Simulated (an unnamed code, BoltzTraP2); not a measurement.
## Carriers in ZnGeP2

How do electrons and holes move in ZnGeP2? Find the band edges, their curvature and the transport coefficients against doping.

Main program and level: unnamed code; DFT LDA, scalar-relativistic, plane waves, PAW.

Report form: the programs' logs are mostly left out.

### 1. Set-up

It takes space group P-4m2 (No. 115, tetragonal). Conventional cell: a = 3.847 Å, b = 3.847 Å, c = 5.516 Å, α = 90.00°, β = 90.00°, γ = 90.00°. Nearest to Zn lie 4 P at 2.35 Å. Ge has 4 P at 2.38 Å nearest. P has 2 Zn at 2.35 Å and 2 Ge at 2.38 Å nearest. Farther neighbours are not listed.

Structure file:

```cif
data_structure
_symmetry_space_group_name_H-M 'P 1'
_symmetry_Int_Tables_number 1
_cell_length_a 3.8469
_cell_length_b 3.8469
_cell_length_c 5.5160
_cell_angle_alpha 90.000
_cell_angle_beta 90.000
_cell_angle_gamma 90.000
_cell_volume 81.63
loop_
_atom_site_label
_atom_site_type_symbol
_atom_site_fract_x
_atom_site_fract_y
_atom_site_fract_z
_atom_site_occupancy
Zn1 Zn 0.00000 0.00000 0.00000 1
Ge2 Ge 0.50000 0.50000 0.50000 1
P3 P 0.00000 0.50000 0.24621 1
P4 P 0.50000 0.00000 0.75379 1
```

### 2. A first look on a coarse mesh

A coarse mesh with broad smearing shows cheaply whether there is a gap and how far the cell is from rest. The later settings follow from it.

input.yaml reads:

```yaml
crystal:
  lattice:
    - [3.846949, 0.0, 0.0]
    - [0.0, 3.846949, 0.0]
    - [0.0, 0.0, 5.515971]
  atoms:
    - { symbol: Zn, position: [0.0, 0.0, 0.0] }
    - { symbol: Ge, position: [0.5, 0.5, 0.5] }
    - { symbol: P, position: [0.0, 0.5, 0.24621] }
    - { symbol: P, position: [0.5, 0.0, 0.75379] }
kpoints:
  mp_grid: { grid: [6, 6, 4] }
hamiltonian:
  xc: lda
scf:
  occupations: { method: gaussian, width: 0.1 }
output:
  forces: true
  stress: true
  eigenvalues: true
```

Launch:

```console
dft run input.yaml --threads 2 --pin off --max-ram 5120MiB --backend cpu --events-out ev --progress --plain --runs-dir out
```

Run time: 3 s. Hardware: 2 threads of Arm Neoverse V1, shared host; peak memory 0.33 GiB; 5.7 s of CPU time.

This step gave:

- free energy: -8914.5727 eV
- energy at zero smearing: -8914.5715 eV
- smearing term TS: 0.002379 eV
- pressure: -4.769 GPa
- energy per atom: -2228.6429 eV
- volume per atom: 20.41 Å³
- gap on the ground-state mesh: 0 eV

Force by atom:

```tsv
atom	x (eV/Å)	y (eV/Å)	z (eV/Å)	size
Zn1	0.000	0.000	0.000	0.000
Ge2	0.000	0.000	0.000	0.000
P3	0.000	0.000	-0.133	0.133
P4	0.000	0.000	0.133	0.133
```

The cell starts stretched (-4.8 GPa), and the mesh shows no gap.

### 3. Relaxing the structure, k-mesh 12×12×8, smearing width 0.1 eV

Band edges move by tens of meV for each per cent of volume, so cell and ions are relaxed before anything is read from the bands.

input.yaml, the sections that differ from step 2:

```yaml
kpoints:
  mp_grid: { grid: [12, 12, 8] }
output:
  forces: true
  stress: true
  eigenvalues: true
  write_density: true
  write_potential: true
  elf: true
  volumetric_format: npy
relax:
  adjacent_minimum: "off"
  f_tol: 0.005
  max_steps: 80
  cell: { stress_tol: 0.05 }
# crystal, hamiltonian, scf: as in step 2
```

Run time: 85 s. Hardware: 2 threads; peak memory 0.51 GiB.

The steps of the relaxation:

```tsv
step	energy less that of the first step (eV)	largest force component (eV/Å)	pressure (GPa)	volume (Å³)
1	0.0000	0.1368	-4.83	81.63
2	-0.0735	0.0813	-1.72	78.22
3	-0.0833	0.0071	0.23	76.45
4	-0.0834	0.0026	-0.01	76.65
5*	-0.0819	0.0025	-0.01	76.65
```

Relaxation steps marked * repeat the geometry before them on a plane-wave basis chosen anew for their cell, so energy and pressure can jump there.

The run keeps the 8 symmetry operations that it works with, so distortions that break them were not tested.

```tsv
conventional cell, symmetrised	before	after	change
a (Å)	3.847	3.769	-2.0 %
b (Å)	3.847	3.769	-2.0 %
c (Å)	5.516	5.395	-2.2 %
volume (Å³/atom)	20.41	19.16	-6.1 %
```

The atoms that moved most (Å, as changes of fractional coordinates times the final cell):

```tsv
atom	dx	dy	dz	length
P3	0.000	0.000	-0.014	0.014
P4	0.000	0.000	0.014	0.014
```

The relaxed structure:

```cif
data_structure
_symmetry_space_group_name_H-M 'P 1'
_symmetry_Int_Tables_number 1
_cell_length_a 3.7693
_cell_length_b 3.7693
_cell_length_c 5.3947
_cell_angle_alpha 90.000
_cell_angle_beta 90.000
_cell_angle_gamma 90.000
_cell_volume 76.65
loop_
_atom_site_label
_atom_site_type_symbol
_atom_site_fract_x
_atom_site_fract_y
_atom_site_fract_z
_atom_site_occupancy
Zn1 Zn 0.00000 0.00000 0.00000 1
Ge2 Ge 0.50000 0.50000 0.50000 1
P3 P 0.00000 0.50000 0.24368 1
P4 P 0.50000 0.00000 0.75632 1
```

Numbers from this step:

```
free energy                         : -8914.6671 eV
energy at zero smearing             : -8914.6670 eV
pressure                            : -0.01417 GPa
energy per atom                     : -2228.6667 eV
volume per atom                     : 19.16 Å³
VBM k                               : 0, 0, 0
CBM k                               : 0, -0.5, -0.5
gap on the ground-state mesh        : 0.1144 eV
direct gap on the ground-state mesh : 0.3041 eV
```

ELF in the ac plane at fractional y = 0.000, with atoms of Zn and P within 0.2 Å of it. It is the smooth field of the valence electrons, not physical close to the nuclei.

Ten even steps from '0' (0.00) to '9' (0.91), each cell a mean:
```
00124788874200
00147998996310
12369975899521
22589810399842
23699500179853
23688500168852
12477643577641
01256777776420
00134667654210
00012344432000
00001122210000
00000001000000
00000000000000
11100000000011
22110000000112
22211000001222
22221100011222
01222111112211
00122222222200
00022455542100
```
Columns run along a (3.8 Å), rows up along c (5.4 Å). Atoms in or near the plane, at fractional coordinates: Zn at (0.00, 0.00), P at (0.50, 0.76).

Valence density in the ac plane at fractional y = 0.000, with atoms of Zn and P within 0.2 Å of it. It is the smooth field of the valence electrons, not physical close to the nuclei.

Ten steps, logarithmic in the rise over the least value, from '0' (0 e/Å³) to '9' (38 e/Å³), each cell a mean:
```
87421111111247
54211122211234
22112222222112
11112210122111
00112200122110
00011210121100
00011111211000
00001111111000
00000111100000
00000000000000
00000000000000
00000000000000
00000000000000
00000000000000
00000000000000
10000000000000
11100000000011
43210000000124
86310000001247
98421000001258
```
Columns run along a (3.8 Å), rows up along c (5.4 Å). Atoms in or near the plane, at fractional coordinates: Zn at (0.00, 0.00), P at (0.50, 0.76).

Electrostatic potential energy in the ac plane at fractional y = 0.000, with atoms of Zn and P within 0.2 Å of it. With pseudopotentials it is smooth inside the atoms' cores, unlike the true potential.

Ten even steps from '_' (-54 eV) to '@' (12 eV), each cell a mean:
```
::--==##%%@@%%%%%%@@%%**==::
--==++%%%%%%****##%%%%##++==
****##%%##++::..--**%%%%##**
%%@@@@%%**::______--##%%@@@@
@@@@@@%%++..______::**@@@@@@
@@@@@@%%**::______--##@@@@@@
@@@@@@@@%%++::..--**%%@@@@@@
@@@@@@@@%%##******%%@@@@@@@@
@@@@@@@@@@@@%%%%%%@@@@@@@@@@
@@@@@@@@@@@@@@@@@@@@@@@@@@@@
@@@@@@@@@@@@@@@@@@@@@@@@@@@@
@@@@@@@@@@@@@@@@@@@@@@@@@@@@
@@@@@@@@@@@@@@@@@@@@@@@@@@@@
@@@@@@@@@@@@@@@@@@@@@@@@@@@@
@@@@@@@@@@@@@@@@@@@@@@@@@@@@
@@@@@@@@@@@@@@@@@@@@@@@@@@@@
####%%@@@@@@@@@@@@@@@@@@%%##
====**%%@@@@@@@@@@@@@@%%++==
::--==##@@@@@@@@@@@@@@**==--
..::==**%%@@@@@@@@@@%%**--::
```
Columns run along a (3.8 Å; values clipped at the 3rd and 97th percentile), rows up along c (5.4 Å). Atoms in or near the plane, at fractional coordinates: Zn at (0.00, 0.00), P at (0.50, 0.76).

### 4. Relaxing the structure, k-mesh 10×10×8, smearing width 0.01 eV

This relaxation starts from the cell in which the run before ended, with a plane-wave basis chosen for that cell.

input.yaml, the sections that differ from step 3:

```yaml
crystal:
  lattice:
    - [3.7693396932, 0.0, 0.0]
    - [0.0, 3.7693396932, 0.0]
    - [0.0, 0.0, 5.3947004286]
  atoms:
    - { symbol: Zn, position: [0.0, 0.0, 0.0] }
    - { symbol: Ge, position: [0.5, 0.5, 0.5] }
    - { symbol: P, position: [0.0, 0.5, 0.2436769429] }
    - { symbol: P, position: [0.5, 0.0, 0.7563230571] }
kpoints:
  mp_grid: { grid: [10, 10, 8] }
scf:
  occupations: { method: gaussian, width: 0.01 }
# hamiltonian, output, relax: as in step 3
```

Elapsed: 25 s, on 2 threads; peak memory 0.44 GiB.

Little changed from the start: no atom moved by 0.005 Å and no cell edge by 0.1 %.

Numbers from this step:

| Quantity | Value |
| --- | --- |
| free energy | -8914.6665 eV |
| pressure | -0.02260 GPa |
| energy per atom | -2228.6666 eV |
| gap on the ground-state mesh | 0.1138 eV |
| direct gap on the ground-state mesh | 0.3035 eV |

The value for the gap on the ground-state mesh stays at 0.114 eV, as in step 3 (changed since: k-mesh 10×10×8 and smearing width 0.01 eV).

### 5. Tight relaxation

The runs that follow take small differences, which need a base closer to rest than an ordinary relaxation gives.

input.yaml: that of step 4 with these lines changed.

```diff
@@ -26,4 +26,4 @@
   adjacent_minimum: "off"
-  f_tol: 0.005
-  max_steps: 80
-  cell: { stress_tol: 0.05 }
+  f_tol: 0.001
+  max_steps: 60
+  cell: { stress_tol: 0.01 }
```

The job ended after 35 s (2 threads; peak memory 0.45 GiB).

Little changed from the start: no atom moved by 0.005 Å and no cell edge by 0.1 %.

This step gave:

```
pressure                            : -0.008393 GPa
gap on the ground-state mesh        : 0.1141 eV
direct gap on the ground-state mesh : 0.3038 eV
```

Electrostatic potential energy in the ac plane at fractional y = 0.000, with atoms of Zn and P within 0.2 Å of it. With pseudopotentials it is smooth inside the atoms' cores, unlike the true potential.

Ten even steps from '_' (-54 eV) to '@' (12 eV), each cell a mean:
```
::--==##%%@@%%%%%%@@%%**==::
--==++%%%%%%****##%%%%##++==
****##%%##++::..--**%%%%##**
%%@@@@%%**::______--##%%@@@@
@@@@@@%%++..______::**@@@@@@
@@@@@@%%**::______--##@@@@@@
@@@@@@@@%%++::..--**%%@@@@@@
@@@@@@@@%%##******%%@@@@@@@@
@@@@@@@@@@@@%%%%%%@@@@@@@@@@
@@@@@@@@@@@@@@@@@@@@@@@@@@@@
@@@@@@@@@@@@@@@@@@@@@@@@@@@@
@@@@@@@@@@@@@@@@@@@@@@@@@@@@
@@@@@@@@@@@@@@@@@@@@@@@@@@@@
@@@@@@@@@@@@@@@@@@@@@@@@@@@@
@@@@@@@@@@@@@@@@@@@@@@@@@@@@
@@@@@@@@@@@@@@@@@@@@@@@@@@@@
####%%@@@@@@@@@@@@@@@@@@%%##
====**%%@@@@@@@@@@@@@@%%++==
::--==##@@@@@@@@@@@@@@**==--
..::==**%%@@@@@@@@@@%%**--::
```
Columns run along a (3.8 Å; values clipped at the 3rd and 97th percentile), rows up along c (5.4 Å). Atoms in or near the plane, at fractional coordinates: Zn at (0.00, 0.00), P at (0.50, 0.76).

Valence density in the ac plane at fractional y = 0.000, with atoms of Zn and P within 0.2 Å of it. It is the smooth field of the valence electrons, not physical close to the nuclei.

Values in e/Å³, 20 rows by 14 columns, each cell a mean:
```
22 10  2  1  0  0  0  0  0  0  0  1  3 13
 5  3  1  1  1  1  1  1  1  1  1  1  1  3
 1  1  1  1  1  1  1  1  1  1  1  1  1  1
 0  0  0  1  1  1  0  0  1  1  1  0  0  0
 0  0  0  0  1  1  0  0  0  1  1  0  0  0
 0  0  0  0  1  1  0  0  0  1  1  0  0  0
 0  0  0  0  0  1  1  1  1  1  0  0  0  0
 0  0  0  0  0  0  1  1  1  0  0  0  0  0
 0  0  0  0  0  0  0  0  0  0  0  0  0  0
 0  0  0  0  0  0  0  0  0  0  0  0  0  0
 0  0  0  0  0  0  0  0  0  0  0  0  0  0
 0  0  0  0  0  0  0  0  0  0  0  0  0  0
 0  0  0  0  0  0  0  0  0  0  0  0  0  0
 0  0  0  0  0  0  0  0  0  0  0  0  0  0
 0  0  0  0  0  0  0  0  0  0  0  0  0  0
 0  0  0  0  0  0  0  0  0  0  0  0  0  0
 1  0  0  0  0  0  0  0  0  0  0  0  0  1
 3  2  1  0  0  0  0  0  0  0  0  0  1  2
17  8  2  0  0  0  0  0  0  0  0  1  3 10
38 17  3  1  0  0  0  0  0  0  0  1  5 22
```
Columns run along a (3.8 Å), rows up along c (5.4 Å). Atoms in or near the plane, at fractional coordinates: Zn at (0.00, 0.00), P at (0.50, 0.76).

ELF in the ac plane at fractional y = 0.000, with atoms of Zn and P within 0.2 Å of it. It is the smooth field of the valence electrons, not physical close to the nuclei.

Ten even steps from '_' (0.00) to '@' (0.91), each cell a mean:
```
____..::==##%%%%%%##==::____
____..==##@@@@%%@@@@**--..__
..::--**@@@@##++%%@@@@++::..
::::++%%@@%%..__--@@@@%%==::
::--**@@@@++____..##@@%%++--
::--**%%%%++____..**%%%%++::
..::==####**==--++####**==..
__..::++**##########**==::__
____..--==****##**++==::..__
______..::--======--::______
________....::::::..________
______________..____________
____________________________
......__________________....
::::....______________....::
::::::....__________..::::::
::::::::....______....::::::
__..::::::..........::::....
____..::::::::::::::::::____
______::::==++++++==::..____
```
Columns run along a (3.8 Å), rows up along c (5.4 Å). Atoms in or near the plane, at fractional coordinates: Zn at (0.00, 0.00), P at (0.50, 0.76).

### 6. Band mesh and path

Transport needs the bands over the whole zone. They are solved at fixed density on 16×16×12 points, with empty bands.

input.yaml reads:

```yaml
crystal:
  lattice:
    - [3.7692282571, 0.0, 0.0]
    - [0.0, 3.7692282571, 0.0]
    - [0.0, 0.0, 5.3941519332]
  atoms:
    - { symbol: Zn, position: [0.0, 0.0, 0.0] }
    - { symbol: Ge, position: [0.5, 0.5, 0.5] }
    - { symbol: P, position: [0.0, 0.5, 0.2436626306] }
    - { symbol: P, position: [0.5, 0.0, 0.7563373694] }
kpoints:
  mp_grid: { grid: [10, 10, 8] }
  band_path:
    path:
      - [[0.0, 0.0, 0.0], [0.0, 0.5, 0.0], [0.5, 0.5, 0.0], [0.0, 0.0, 0.0], [0.0, 0.0, 0.5], [0.0, 0.5, 0.5], [0.5, 0.5, 0.5], [0.0, 0.0, 0.5]]
      - [[0.0, 0.5, 0.0], [0.0, 0.5, 0.5]]
      - [[0.5, 0.5, 0.0], [0.5, 0.5, 0.5]]
    npoints: 8
hamiltonian:
  xc: lda
scf:
  occupations: { method: gaussian, width: 0.01 }
  n_extra_bands: 10
output:
  eigenvalues: true
  boltztrap: { nscf_kmesh: [16, 16, 12] }
checkpoint:
  read: start.run
  write: ck
  compress: false
  write_wavefunctions: false
  write_every: 100000
```

The job ended after 41 s (2 threads; peak memory 0.56 GiB; 82 s of CPU time).

Electronic bands along the path, in eV, zero at the Fermi level of the run; v1 is the highest filled band, c1 the lowest empty one:

```tsv
point	v4	v3	v2	v1	c1	c2	c3	c4
Γ	-3.53	-0.26	-0.06	-0.06	0.25	0.71	2.67	3.13
halfway	-3.12	-2.79	-1.83	-0.29	0.92	3.19	3.55	3.72
X	-4.32	-3.87	-2.52	-0.76	1.40	4.09	4.18	4.43
halfway	-4.25	-3.59	-3.53	-2.22	1.59	2.62	2.72	3.63
M	-4.34	-3.29	-3.29	-2.33	0.52	1.00	1.00	2.15
halfway	-4.50	-3.29	-2.20	-1.88	1.37	2.98	4.19	4.81
Γ	-3.53	-0.26	-0.06	-0.06	0.25	0.71	2.67	3.13
halfway	-3.30	-1.94	-0.77	-0.77	0.67	1.17	3.33	3.70
Z	-2.95	-2.95	-1.45	-1.45	0.89	1.26	3.57	4.22
halfway	-2.73	-2.46	-1.93	-1.09	1.26	3.30	3.66	3.96
R	-2.48	-1.98	-1.15	-0.63	0.06	2.31	3.45	3.48
halfway	-4.56	-2.81	-2.79	-2.08	2.19	3.07	3.39	4.34
A	-4.74	-4.15	-4.15	-3.58	3.16	3.94	3.94	4.88
halfway	-4.16	-3.75	-1.59	-1.45	2.23	2.65	4.59	4.62
Z	-2.95	-2.95	-1.45	-1.45	0.89	1.26	3.57	4.22
jump to X	-4.32	-3.87	-2.52	-0.76	1.40	4.09	4.18	4.43
halfway	-3.21	-2.50	-2.40	-0.70	0.97	3.58	3.63	3.77
R	-2.48	-1.98	-1.15	-0.63	0.06	2.31	3.45	3.48
jump to M	-4.34	-3.29	-3.29	-2.33	0.52	1.00	1.00	2.15
halfway	-4.57	-3.76	-3.76	-2.98	1.50	2.13	2.13	3.41
A	-4.74	-4.15	-4.15	-3.58	3.16	3.94	3.94	4.88
```

The path shows an indirect gap of 0.11 eV (valence top at Γ, conduction bottom at R). The least direct gap is 0.30 eV.

### 7. Curvature at the band edges

Central differences along 13 directions give the curvature at each extremum. Two step lengths are used, which the caption names.

input.yaml, the sections that differ from step 6:

```yaml
kpoints:
  mp_grid: { grid: [10, 10, 8] }
output:
  eigenvalues: true
  eigenstates:
    kpoints:
      - [0.0, -0.5, -0.5]
      - [0.00479913, -0.5, -0.5]
      - [0.0, -0.49520087, -0.5]
      - [0.0, -0.5, -0.493131952]
      - [0.003393498, -0.496606502, -0.5]
      - [0.003393498, -0.503393498, -0.5]
      - [0.003393498, -0.5, -0.495143557]
      - [0.003393498, -0.5, -0.504856443]
      [... 257 more points cut here ...]
# crystal, hamiltonian, scf, checkpoint: as in step 6
```

Run time: 35 s. Hardware: 2 threads; peak memory 0.52 GiB.

This step gave:

```
gap                             : 0.1141 eV
least direct gap at the extrema : 0.3038 eV
```

Principal masses from central differences at 0.008 and 0.03 1/Å; none where several bands meet, where no mass tensor could be fitted or where the gap at the point is too small for a parabola. Band extrema:

```tsv
band	point	k1	k2	k3	valleys in the zone	degeneracy	E - E_VBM (eV)	direct gap there (eV)	m1 (m_e)	m2 (m_e)	m3 (m_e)	DOS mass of one valley (m_e)	conductivity mass (m_e)	non-parabolicity (1/eV)
conduction	R	0	-0.5	-0.5	2	1	0.1141	0.683	0.111	0.18	0.205	0.16	0.154	0.58
conduction	Γ	0	0	0	1	1	0.3038	0.3038	0.0662	0.0662	0.0847	0.0719	0.0714	3.4
conduction	M	-0.5	-0.5	0	1	1	0.5766	2.854	0.296	1.12	1.12	0.717	0.58	-
valence	Γ	0	0	0	1	2	0	0.3038	-	-	-	-	-	-
valence	R	0	-0.5	-0.5	2	1	-0.5689	0.683	0.152	0.997	3.61	0.819	0.382	-
```

Cartesian directions of the cell. Directional masses, by row:

```tsv
band	point	branch from the edge	offset from the edge (eV)	m along 100 (m_e)	m along 010 (m_e)	m along 001 (m_e)	m along 110 (m_e)	m along 101 (m_e)	m along 011 (m_e)	m along 111 (m_e)
conduction	R	1	0	0.111	0.205	0.18	0.144	0.137	0.192	0.154
conduction	Γ	1	0	0.0663	0.0663	0.0846	0.0661	0.0744	0.0744	0.0714
conduction	M	1	0	1.1	1.1	0.295	1.13	0.468	0.468	0.581
valence	Γ	1	0	3.21	3.21	0.321	0.34	0.584	0.584	0.334
valence	Γ	2	0	0.0537	0.0537	0.321	0.0624	0.0928	0.0928	0.0859
valence	R	1	0	0.152	0.997	3.59	0.264	0.292	1.57	0.382
```

Band alignment, in eV, zero at the valence-band maximum:

```tsv
	energy (eV)
conduction R	0.11
conduction Γ	0.30
conduction M	0.58
valence Γ	0.00
valence Γ	0.00
valence R	-0.57
```

The refined gap is 0.114 eV, within a few meV of the value on the ground-state mesh.

[end of part 1 of 2]

[Launcher and loader lines and one remark on files are left out of these logs.]

[Logs are printed without paths, hosts, clocks, repeated set-up lines and the standing remarks that a program may print on its own settings, such as how far it seeks lower states.]

[Hosts, paths, dates, database ids (printed as entryN), source tags and the programs' standing remarks are cut or masked in the printed files.]
